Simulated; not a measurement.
## SiO2 (P3_221): H_O, q = +2

Wanted: the geometry of H_O at charge +2 in SiO2 (P3_221), and the states that it brings. We take a cell of 72 host atoms with 1 O taken out and 1 H put in.

Method: plane-wave PAW DFT, PBEsol and r2SCAN; relaxation and single points of a defect supercell at fixed charge in a uniform background.

### Step 1. Starting point

The cell holds 72 atoms: 24 Si, 47 O and 1 H. Cell: a = 9.896 Å, b = 9.896 Å, c = 10.882 Å, α = 90.0°, β = 90.0°, γ = 120.0°. It derives from SiO2 (space group P3_221). Nearest the centre at fractional (0.294, 0.427, 0.441): H5 at 0.00 Å, Si11 at 1.62 Å, Si21 at 1.62 Å, O17 at 2.63 Å, O7 at 2.64 Å, O25 at 2.64 Å, O27 at 2.65 Å, O4 at 2.67 Å. The cell carries charge +2.

The host's dielectric constants go in as inputs: (2.49, 2.49, 2.52) for the electrons alone, (4.63, 4.63, 4.85) with the ions, from a response run on this crystal (DFPT, PBEsol) at that run's own cell.

The cell's shortest repeat is 9.9 Å.

The run is spin-polarised, with the moment locked to 1 μB.

### Step 2. Relaxation, PBEsol

Each atom starts 0.05 Å or so off its site in a random direction. Forces are taken at one point at (¼, ¼, ¼). The cell holds 2 electrons fewer than the neutral one, with a uniform background that keeps it neutral on the whole. The electron count is odd, so at least one spin is unpaired; this run locks the moment at 1 μB.

The input, qp2_M1.relax/input.yaml:

```yaml
crystal:
  lattice:
    - [9.89647401, 0.0, 0.0]
    - [-4.94823701, 8.5705979, 0.0]
    - [0.0, 0.0, 10.88248217]
  atoms:
    - { symbol: Si, position: [0.0, 0.23513139, 0.16666667] }
    - { symbol: Si, position: [0.26486861, 0.26486861, 0.0] }
    - { symbol: Si, position: [0.23513139, 0.0, 0.33333333] }
    - { symbol: O, position: [0.07267881, 0.36643258, 0.27399048] }
    - { symbol: H, position: [0.29375378, 0.42732119, 0.44065715] }
    - { symbol: O, position: [0.13356742, 0.20624622, 0.10732382] }
    - { symbol: O, position: [0.20624622, 0.13356742, 0.39267618] }
    - { symbol: O, position: [0.42732119, 0.29375378, 0.05934285] }
    - { symbol: O, position: [0.36643258, 0.07267881, 0.22600952] }
    - { symbol: Si, position: [0.0, 0.23513139, 0.66666667] }
    - { symbol: Si, position: [0.26486861, 0.26486861, 0.5] }
    - { symbol: Si, position: [0.23513139, 0.0, 0.83333333] }
    - { symbol: O, position: [0.07267881, 0.36643258, 0.77399048] }
    - { symbol: O, position: [0.29375378, 0.42732119, 0.94065715] }
    - { symbol: O, position: [0.13356742, 0.20624622, 0.60732382] }
    - { symbol: O, position: [0.20624622, 0.13356742, 0.89267618] }
    - { symbol: O, position: [0.42732119, 0.29375378, 0.55934285] }
    - { symbol: O, position: [0.36643258, 0.07267881, 0.72600952] }
    - { symbol: Si, position: [0.0, 0.73513139, 0.16666667] }
    - { symbol: Si, position: [0.26486861, 0.76486861, 0.0] }
    - { symbol: Si, position: [0.23513139, 0.5, 0.33333333] }
    - { symbol: O, position: [0.07267881, 0.86643258, 0.27399048] }
    - { symbol: O, position: [0.29375378, 0.92732119, 0.44065715] }
    - { symbol: O, position: [0.13356742, 0.70624622, 0.10732382] }
    - { symbol: O, position: [0.20624622, 0.63356742, 0.39267618] }
    - { symbol: O, position: [0.42732119, 0.79375378, 0.05934285] }
    - { symbol: O, position: [0.36643258, 0.57267881, 0.22600952] }
    - { symbol: Si, position: [0.0, 0.73513139, 0.66666667] }
    - { symbol: Si, position: [0.26486861, 0.76486861, 0.5] }
    - { symbol: Si, position: [0.23513139, 0.5, 0.83333333] }
    - { symbol: O, position: [0.07267881, 0.86643258, 0.77399048] }
    - { symbol: O, position: [0.29375378, 0.92732119, 0.94065715] }
    - { symbol: O, position: [0.13356742, 0.70624622, 0.60732382] }
    - { symbol: O, position: [0.20624622, 0.63356742, 0.89267618] }
    - { symbol: O, position: [0.42732119, 0.79375378, 0.55934285] }
    - { symbol: O, position: [0.36643258, 0.57267881, 0.72600952] }
    - { symbol: Si, position: [0.5, 0.23513139, 0.16666667] }
    - { symbol: Si, position: [0.76486861, 0.26486861, 0.0] }
    - { symbol: Si, position: [0.73513139, 0.0, 0.33333333] }
    - { symbol: O, position: [0.57267881, 0.36643258, 0.27399048] }
    - { symbol: O, position: [0.79375378, 0.42732119, 0.44065715] }
    - { symbol: O, position: [0.63356742, 0.20624622, 0.10732382] }
    - { symbol: O, position: [0.70624622, 0.13356742, 0.39267618] }
    - { symbol: O, position: [0.92732119, 0.29375378, 0.05934285] }
    - { symbol: O, position: [0.86643258, 0.07267881, 0.22600952] }
    - { symbol: Si, position: [0.5, 0.23513139, 0.66666667] }
    - { symbol: Si, position: [0.76486861, 0.26486861, 0.5] }
    - { symbol: Si, position: [0.73513139, 0.0, 0.83333333] }
    - { symbol: O, position: [0.57267881, 0.36643258, 0.77399048] }
    - { symbol: O, position: [0.79375378, 0.42732119, 0.94065715] }
    - { symbol: O, position: [0.63356742, 0.20624622, 0.60732382] }
    - { symbol: O, position: [0.70624622, 0.13356742, 0.89267618] }
    - { symbol: O, position: [0.92732119, 0.29375378, 0.55934285] }
    - { symbol: O, position: [0.86643258, 0.07267881, 0.72600952] }
    - { symbol: Si, position: [0.5, 0.73513139, 0.16666667] }
    - { symbol: Si, position: [0.76486861, 0.76486861, 0.0] }
    - { symbol: Si, position: [0.73513139, 0.5, 0.33333333] }
    - { symbol: O, position: [0.57267881, 0.86643258, 0.27399048] }
    - { symbol: O, position: [0.79375378, 0.92732119, 0.44065715] }
    - { symbol: O, position: [0.63356742, 0.70624622, 0.10732382] }
    - { symbol: O, position: [0.70624622, 0.63356742, 0.39267618] }
    - { symbol: O, position: [0.92732119, 0.79375378, 0.05934285] }
    - { symbol: O, position: [0.86643258, 0.57267881, 0.22600952] }
    - { symbol: Si, position: [0.5, 0.73513139, 0.66666667] }
    - { symbol: Si, position: [0.76486861, 0.76486861, 0.5] }
    - { symbol: Si, position: [0.73513139, 0.5, 0.83333333] }
    - { symbol: O, position: [0.57267881, 0.86643258, 0.77399048] }
    - { symbol: O, position: [0.79375378, 0.92732119, 0.94065715] }
    - { symbol: O, position: [0.63356742, 0.70624622, 0.60732382] }
    - { symbol: O, position: [0.70624622, 0.63356742, 0.89267618] }
    - { symbol: O, position: [0.92732119, 0.79375378, 0.55934285] }
    - { symbol: O, position: [0.86643258, 0.57267881, 0.72600952] }
  host:
    repeats: [2, 2, 2]
    atoms:
      - { symbol: Si, position: [0.0, 0.47026278, 0.33333333] }
      - { symbol: Si, position: [0.52973722, 0.52973722, 0.0] }
      # ... 7 more atoms of the perfect host
total_charge: 2
basis:
  ecutwfc: 420
  xc_grid: 2
hamiltonian:
  xc: pbesol
  pseudopotentials: { kind: paw, paw: { folder: soft_1 }, xc_functional: pbe }
kpoints:
  mp_grid: { grid: [1, 1, 1], shift: [0.25, 0.25, 0.25] }
magnetization:
  spin_polarized: true
  initial_magnetization: 1
  spin_locking: { lock_magnetization: hard }
scf:
  occupations: { method: fixed }
  max_iter: 60
output:
  forces: true
  charged_corrections:
    epsilon: [2.49, 2.49, 2.52]
    static_epsilon: [4.63, 4.63, 4.85]
    defect_position: [0.293754, 0.427321, 0.440657]
relax:
  f_tol: 0.02
  max_steps: 80
  random_displacement: { amplitude: 0.05, seed: 2072 }
checkpoint:
  write: "../qp2_M1.relax.run"
  compress: false
  write_wavefunctions: true
  write_every: 100000
```

Run with:

```sh
> dft run input.yaml --threads 4 --pin off --max-ram 7536MiB --backend cpu --events-out ev --progress --plain --runs-dir out
```

Numbers of over 12 decimals in the logs are rounded to 6 here.

Log:

```text
[... repeated set-up lines and file paths are left out, and long positions are rounded to six places ...]
Engine: dft, aarch64-unknown-linux-gnu
Pseudopotentials: kind: paw
Pseudopotential: Si, paw, valence charge 4, recommended cutoff 420 eV (normal), soft_1/Si.paw
Pseudopotential: O, paw, valence charge 6, recommended cutoff 420 eV (normal), soft_1/O.paw
Pseudopotential: H, paw, valence charge 1, recommended cutoff 420 eV (normal), soft_1/H.paw
Functional definition: PBEsol
  exchange = pbesol_x
  correlation = pbesol_c
Crystal: 72 atoms, lattice volume = 923.038 Å³
Basis set: ecut = 420 eV, 18049 PW (Γ), exchange–correlation on 144×144×150 points (8 copies of the dense FFT grid, shifted against one another)
Bands: 261, of which v1, the nominal top of the filled ones, is band 189 counted from 1 (188 counted from 0)
Symmetry: 1 space group operations
k-points: 1
Non-local potential: Si, projectors of the file, l = 0: 2, l = 1: 2, l = 2: 1
Non-local potential: O, projectors of the file, l = 0: 2, l = 1: 2, l = 2: 1
Non-local potential: H, projectors of the file, l = 0: 2, l = 1: 1
PAW form: soft (Blöchl's): semilocal exchange-correlation on the pseudo side does not see the compensation charge
PAW frozen core: Si, regenerated for the run's functional, and the local potential with it (the file was generated under x = pbe(κ = 0.804, μ = 0.219515), c = pbe(β = 0.066725))
PAW frozen core: O, regenerated for the run's functional, and the local potential with it (the file was generated under x = pbe(κ = 0.804, μ = 0.219515), c = pbe(β = 0.066725))
PAW one-centre angular grid: Si, 110 points (default); XC on 64 Gauss nodes
PAW one-centre angular grid: O, 110 points (default); XC on 64 Gauss nodes
PAW one-centre angular grid: H, 110 points (default); XC on 64 Gauss nodes
Initial density: superposition of atomic densities (chi_scale 0.1, normalization cell, long waves kept (reshape's long-wave potential 0.25 eV rms))
Starting moments: Σ|m| = 1 μB on 72 of 72 sites
Initial wavefunctions: pseudopotential atomic-orbital guess
Functional: x = pbesol(κ = 0.804, μ = 0.123457), c = pbesol(β = 0.046)
SCF iter   1: F=—  HF=-41415.289475 eV  |F-HF|=—  |Δ(HF+E_count)|=         —  Δρ=6.53e-2 (↑6.53e-2 ↓6.51e-2)  dr2=1.41e2  dr2_m=2.62e-1  M=1.000 μB ∫|m|=1.027 μB  β_m=0.30  ethr=3.10e-3  ⟨swp⟩=5.0  Hψ=1722  notcnv=0  defer=136
preconditioner: auto → Resta (q_TF=auto, 2.350 Å⁻¹)  ε∞=2.8  [insulator: Δε(μ)=0.042 eV  Ē_g=17.700 eV  n_scr=212 (ndim 8)  ℏωp=23.7 eV  f_vac=0.004  ε∞_Penn≈2.8]
spin=Collinear: Resta preconditioning applied to the charge; magnetization (m = ρ↑ − ρ↓) channel mixes plain (no charge-response kernel on spin).
[...]
Per-site moments (μB) at R_I (Å): [(-0.00044889, 0.658165), (-1.0842821147880341e-5, 0.664144), (-0.000275784, 0.645074), [... 69 left out ...]
Free energy (F): -41375.332858 eV
Harris-Foulkes:  -41375.332859 eV  (|F-HF|=9.64e-7)
Internal energy: -41375.332858 eV  (E = F + TS)
E sigma→0 (E₀):  -41375.332858 eV
Fermi energy:    2.265249 (↑ 2.205380, ↓ 2.265249) eV
--- Per-component energies (eV) ---
  E_band       = -1737.612294
  E_kinetic    = 9097.928229
  E_local      = -23268.093989  (includes V_loc(G=0)·N_el)
  E_nonlocal   = 3003.412131
  E_hartree    = 8495.127939
  E_xc         = -4675.437737
  E_vxc        = -5424.739744  (∫ρ·V_xc dr)
  E_paw        = -19372.916101  (= ΣΔE_a)
  E_vpaw       = -2136.420786  (= ΣTr[D̂ρ^β])
  E_aug_tail   = 0.037911  (compensation charges beyond the density's cutoff)
  E_ewald      = -14657.807230
  E_core_change = 2.415989  (= ΣΔE_core)
  E_smearing   = -0.000000  (= −TS)
  E_closure    = 0.000000  (closes the sum)
  E_deformation_potential = 23.188348  (in the stress; not in F)
  Σ components = -41375.332858   (vs F -41375.332858, Δ=0.00e0)
--- Forces (eV/Å), atoms counted from 1 ---
  atom   1  Si     0.11182380    -3.38530091    -1.42391890
  atom   2  Si    -0.42190280    -0.86657840     0.65133824
  [... 1 atom left out ...]
  atom   4  O      0.79887786     1.25788526     1.24088498
  atom   5  H      0.07871221    -0.24666497     0.18967891
  [... 1 atom left out ...]
  atom   7  O     -1.01036735     2.16994633     0.75097714
  [... 3 atoms left out ...]
  atom  11  Si     0.08689446    -2.74675340    -1.55578388
  [... 3 atoms left out ...]
  atom  15  O     -1.10500799     0.67812362     0.61081835
  [... 1 atom left out ...]
  atom  17  O      2.26708725     0.66652202     1.16381304
  [... 3 atoms left out ...]
  atom  21  Si    -1.56106724     2.23707466    -0.92323262
  [... 3 atoms left out ...]
  atom  25  O      1.33198318    -1.74757153    -0.98021695
  [... 1 atom left out ...]
  atom  27  O     -0.91166343    -1.30301288     1.22487394
  [... 8 atoms left out ...]
  atom  36  O     -0.52642197    -1.52184907     0.14938393
  [... 36 atoms left out ...]
  max |Σ_I F_I| component: 1.35e-4 eV/Å
--- Charged-cell corrections in eV (Makov–Payne, q = +2.000 e, ε = [4.630, 4.630, 4.850]) ---
  F (periodic)     = -41375.332858  (uncorrected; the corrections below are reported, never added to it)
  E_corr1          = +1.786605  (monopole, q²α_M/2ε̄L, of the cell on which ε is isotropic)
  F Makov-Payne    = -41373.546252  (F + E_corr1; no measured alignment; for a localised charge, not one spread in a band: unchecked)
  no potential alignment in this run, which stands beside a crystal: run the host's input off dft write-host-input, and read the two finished runs by dft place-levels (neither reads a slab, a wire or a sheet, whose cell leaves a vacuum)
--- Band table (eV) ---
  k-point 0 ↑: bands = ["-17.0829", "-17.0162", "-16.8788", "-16.8100", [... 253 left out ...] "14.0554", "14.1258", "14.1706", "14.2223"]
  k-point 0 ↓: bands = ["-17.0748", "-17.0096", "-16.8603", "-16.7884", [... 253 left out ...] "14.0642", "14.1343", "14.1810", "14.2311"]
End of that report.
Error: did not converge after 60 iterations: dr2 = 4.84e-3 (threshold 1.00e-4), under the density mixer `msr1`, which `scf.mixing.algorithm: auto` chose by the deck's other keys (type `scf.mixing.algorithm: msr1` to keep it); [...]
[key lines of the parts left out:]
Magnetization: 1.0000 μB (189.0000 up, 188.0000 down)
```

Wall time 2.9 min (4 threads of Arm Neoverse V1, shared host); peak memory 2.3 GiB.

The run stopped without converging, so none of its numbers is a property of the system.

The program's message: “Error: did not converge after 60 iterations: dr2 = 4.84e-3 (threshold 1.00e-4), under the density mixer `msr1`, which `scf.mixing.algorithm: auto` chose by the deck's other keys (type `scf.mixing.algo …”

(Continued in part 2 of 3.)

[Logs are printed without paths, hosts, clocks, repeated set-up lines and the standing remarks that a program may print on its own settings, such as how far it seeks lower states.]

[Hosts, paths, dates, database ids (printed as entryN), source tags and the programs' standing remarks are cut or masked in the printed files.]

[A defect's name tells the site on which it was built; relaxed atoms can leave that site.]

[For some hosts the program warned that the k-mesh of the response run may be too coarse for force constants and the static dielectric constant; such warnings are not shown here.]
